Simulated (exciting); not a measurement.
# N K-edge absorption of BN, all-electron BSE

How far do the exchange and direct terms reshape the N K edge of BN?

Program: exciting sodium. Level of theory: X-ray absorption, core-level Bethe-Salpeter equation, exchange and statically screened direct term, Tamm-Dancoff, all-electron LAPW+lo PBE. Results are calculated unless marked as measured.

The database entry behind the starting cell has ideal inner coordinates that were not refined, so it need not match the best structure at ambient conditions.

## (1) The structure

It takes space group P6_3mc (No. 186, hexagonal). The conventional cell has a = 2.536 Å, b = 2.536 Å, c = 4.199 Å, α = 90.00°, β = 90.00°, γ = 120.00°. Nearest to N lie 4 B at 1.56 to 1.57 Å. Nearest to B lie 4 N at 1.56 to 1.57 Å. Farther neighbours and most contacts between anions are not listed.

Coordinates:

```xyz
4
Lattice="2.5360 0.0000 0.0000 -1.2680 2.1962 0.0000 0.0000 0.0000 4.1990" Properties=species:S:1:pos:R:3 pbc="T T T"
N     0.0000    1.4642    3.6741
N     1.2680    0.7321    1.5746
B     0.0000    1.4642    2.0995
B     1.2680    0.7321    0.0000
```

Differences between curves are given as r.m.s. difference over r.m.s. height.

## (2) Ground state

The species files are the program's own, with muffin-tin radii set in the input.

The input, input.xml:

```
<input>
  <title>BN</title>
  <structure speciespath="." autormt="false" epslat="1.0e-5">
    <crystal>
      <basevect>4.7923454512 0.0000000000 0.0000000000</basevect>
      <basevect>-2.3961727256 4.1502929044 0.0000000000</basevect>
      <basevect>0.0000000000 0.0000000000 7.9349599958</basevect>
    </crystal>
    <species speciesfile="N.xml" rmt="1.426">
      <atom coord="0.3333333333 0.6666666667 0.8750000000"/>
      <atom coord="0.6666666667 0.3333333333 0.3750000000"/>
    </species>
    <species speciesfile="B.xml" rmt="1.426">
      <atom coord="0.3333333333 0.6666666667 0.5000000000"/>
      <atom coord="0.6666666667 0.3333333333 0.0000000000"/>
    </species>
  </structure>
  <groundstate do="fromscratch" xctype="GGA_PBE" ngridk="7 7 4" rgkmax="7" gmaxvr="14" nempty="8" swidth="0.001" maxscl="100" epsengy="1e-5"/>
</input>
```

On the command line:

```bash
$ OMP_NUM_THREADS=1 mpirun -n 2 exciting
```

Output:

```text
EXCITING SODIUM started
********************************************************************************
* Ground-state run starting from atomic densities                              *
********************************************************************************
+ Starting initialization                                                      +
 Lattice vectors (cartesian) :
      4.7923454512      0.0000000000      0.0000000000
     -2.3961727256      4.1502929044      0.0000000000
      0.0000000000      0.0000000000      7.9349599958
 Reciprocal lattice vectors (cartesian) :
      1.3110877275      0.7569568524     -0.0000000000
      0.0000000000      1.5139137049      0.0000000000
      0.0000000000     -0.0000000000      0.7918357888
 Unit cell volume                           :     157.8234764775
 Brillouin zone volume                      :       1.5716940152
 Species :    1 (N)
     parameters loaded from                 :    N.xml
     name                                   :    nitrogen
     nuclear charge                         :      -7.00000000
     electronic charge                      :       7.00000000
     atomic mass                            :   25532.72506000
     muffin-tin radius                      :       1.42600000
     # of radial points in muffin-tin       :     250
     atomic positions (lattice) :
       1 :   0.00000000  0.00000000  0.00000000
       2 :   0.33333333  0.66666667  0.50000000
 Species :    2 (B)
     parameters loaded from                 :    B.xml
     name                                   :    boron
     nuclear charge                         :      -5.00000000
     electronic charge                      :       5.00000000
     atomic mass                            :   19707.24741000
     muffin-tin radius                      :       1.42600000
     # of radial points in muffin-tin       :     250
     atomic positions (lattice) :
       1 :   0.00000000  0.00000000  0.62500000
       2 :   0.33333333  0.66666667  0.12500000
 Total number of atoms per unit cell        :       4
 Spin treatment                             :    spin-unpolarised
 Number of Bravais lattice symmetries       :      24
 Number of crystal symmetries               :      12
 k-point grid                               :       7    7    4
 Total number of k-points                   :      32
 k-point set is reduced with crystal symmetries
 R^MT_min * |G+k|_max (rgkmax)              :       7.00000000
 Species with R^MT_min                      :       1 (N)
 Maximum |G+k| for APW functions            :       4.90883590
 Maximum |G| for potential and density      :      14.00000000
 G-vector grid sizes                        :      24    24    36
 Total number of G-vectors                  :    7367
 Maximum angular momentum used for
     APW functions                          :       8
     computing H and O matrix elements      :       8
     potential and density                  :       8
     inner part of muffin-tin               :       2
 Total nuclear charge                       :     -24.00000000
 Total electronic charge                    :      24.00000000
 Total core charge                          :       8.00000000
 Total valence charge                       :      16.00000000
 Number of empty states                     :       8
 Total number of valence states             :      17
 Maximum Hamiltonian size                   :     340
 Maximum number of plane-waves              :     324
 Total number of local-orbitals             :      16
 Exchange-correlation type                  :      20
     Perdew-Burke-Ernzerhof, Phys. Rev. Lett. 77, 3865 (1996)
     Generalised gradient approximation (GGA)
 Smearing scheme                            :    Gaussian
 Smearing width                             :       0.00100000
 Using multisecant Broyden potential mixing
+ Ending initialization                                                        +
********************************************************************************
* Groundstate module started                                                   *
********************************************************************************
 Output level for this task is set to normal
+ Self-consistent loop started                                                 +
 Density and potential initialised from atomic data
+ SCF iteration number :    1                                                  +
 Total energy                               :      -162.70211081
 _______________________________________________________________
 Fermi energy                               :         0.41842776
 Kinetic energy                             :       157.57354171
 Coulomb energy                             :      -297.90250650
 Exchange energy                            :       -21.51828112
 Correlation energy                         :        -0.85486489
 DOS at Fermi energy (states/Ha/cell)       :         0.00000000
 Electron charges :
     core                                   :         8.00000000
     core leakage                           :         0.00181534
     valence                                :        16.00000000
     interstitial                           :         5.86118227
     charge in muffin-tin spheres :
                  atom     1     N          :         5.92541715
                  atom     2     N          :         5.92541715
                  atom     3     B          :         3.14399171
                  atom     4     B          :         3.14399171
     total charge in muffin-tins            :        18.13881773
     total charge                           :        24.00000000
 Estimated fundamental gap                  :         0.27500161
        valence-band maximum at    1      0.0000  0.0000  0.0000
     conduction-band minimum at    8      0.2857  0.2857  0.0000
[... further iterations ...]
| Convergence targets achieved. Performing final SCF iteration                 +
 Total energy                               :      -159.39094018
 _______________________________________________________________
 Fermi energy                               :         0.46173720
 Kinetic energy                             :       158.93003376
 Coulomb energy                             :      -296.22657530
 Exchange energy                            :       -21.22525345
 Correlation energy                         :        -0.86914519
 DOS at Fermi energy (states/Ha/cell)       :         0.00000000
 Electron charges :
     core                                   :         8.00000000
     core leakage                           :         0.00183046
     valence                                :        16.00000000
     interstitial                           :         6.27736200
     charge in muffin-tin spheres :
                  atom     1     N          :         5.60750638
                  atom     2     N          :         5.60750638
                  atom     3     B          :         3.25381262
                  atom     4     B          :         3.25381262
     total charge in muffin-tins            :        17.72263800
     total charge                           :        24.00000000
 Estimated fundamental gap                  :         0.20626620
        valence-band maximum at    1      0.0000  0.0000  0.0000
     conduction-band minimum at    8      0.2857  0.2857  0.0000
+ Self-consistent loop stopped                                                 +
 STATE.OUT is written
********************************************************************************
* Groundstate module stopped                                                   *
********************************************************************************
 Total time spent (seconds)                 :        52.36
| EXCITING SODIUM stopped                                                      =
```

The job ended after 54 s (2 MPI ranks of Intel Xeon at 2.50GHz (Skylake/Cascade Lake), shared host).

The mesh shows a gap of 5.61 eV. Core levels (Dirac, from the valence top):

```
atom  level  energy (eV)
   N  1s1/2       -375.3
   B  1s1/2       -172.7
```

## (3) A richer basis for the empty states

Each species file gets more local orbitals, built from u and its energy derivative at 0.15 Ha and u at 0.9 Ha.

input.xml is that of step 2.

The input, SPECIES.xml, added lines:

```
<lo l="L">  <!-- L = 0, 1, 2 -->
  <wf matchingOrder="0" trialEnergy="0.1500" searchE="false"/>
  <wf matchingOrder="1" trialEnergy="0.1500" searchE="false"/>
  <wf matchingOrder="0" trialEnergy="0.9000" searchE="false"/>
</lo>
```

On the command line:

```bash
$ OMP_NUM_THREADS=1 mpirun -n 2 exciting
```

Output:

```text
EXCITING SODIUM started
********************************************************************************
* Ground-state run starting from atomic densities                              *
********************************************************************************
+ Starting initialization                                                      +
[... lattice and species ...]
 Spin treatment                             :    spin-unpolarised
 Number of Bravais lattice symmetries       :      24
[...]
valence-band maximum at    1      0.0000  0.0000  0.0000
     conduction-band minimum at    8      0.2857  0.2857  0.0000
+ Self-consistent loop stopped                                                 +
 STATE.OUT is written
********************************************************************************
* Groundstate module stopped                                                   *
********************************************************************************
 Total time spent (seconds)                 :        58.95
| EXCITING SODIUM stopped                                                      =
[key lines of the parts left out:]
Total energy                               :      -159.39127835
Fermi energy                               :         0.46205745
```

Wall time 60 s (2 MPI ranks).

Against the first ground state the total energy moves by -2 meV an atom and the gap by 0.00 eV.

(Part 1 of 3 ends here.)

[Banner, clock and machine lines of the logs are left out without a mark of their own.]

[Logs are printed without paths, hosts, clocks, repeated set-up lines and the standing remarks that a program may print on its own settings, such as how far it seeks lower states.]

[Hosts, paths, dates, database ids (printed as entryN), source tags and the programs' standing remarks are cut or masked in the printed files.]
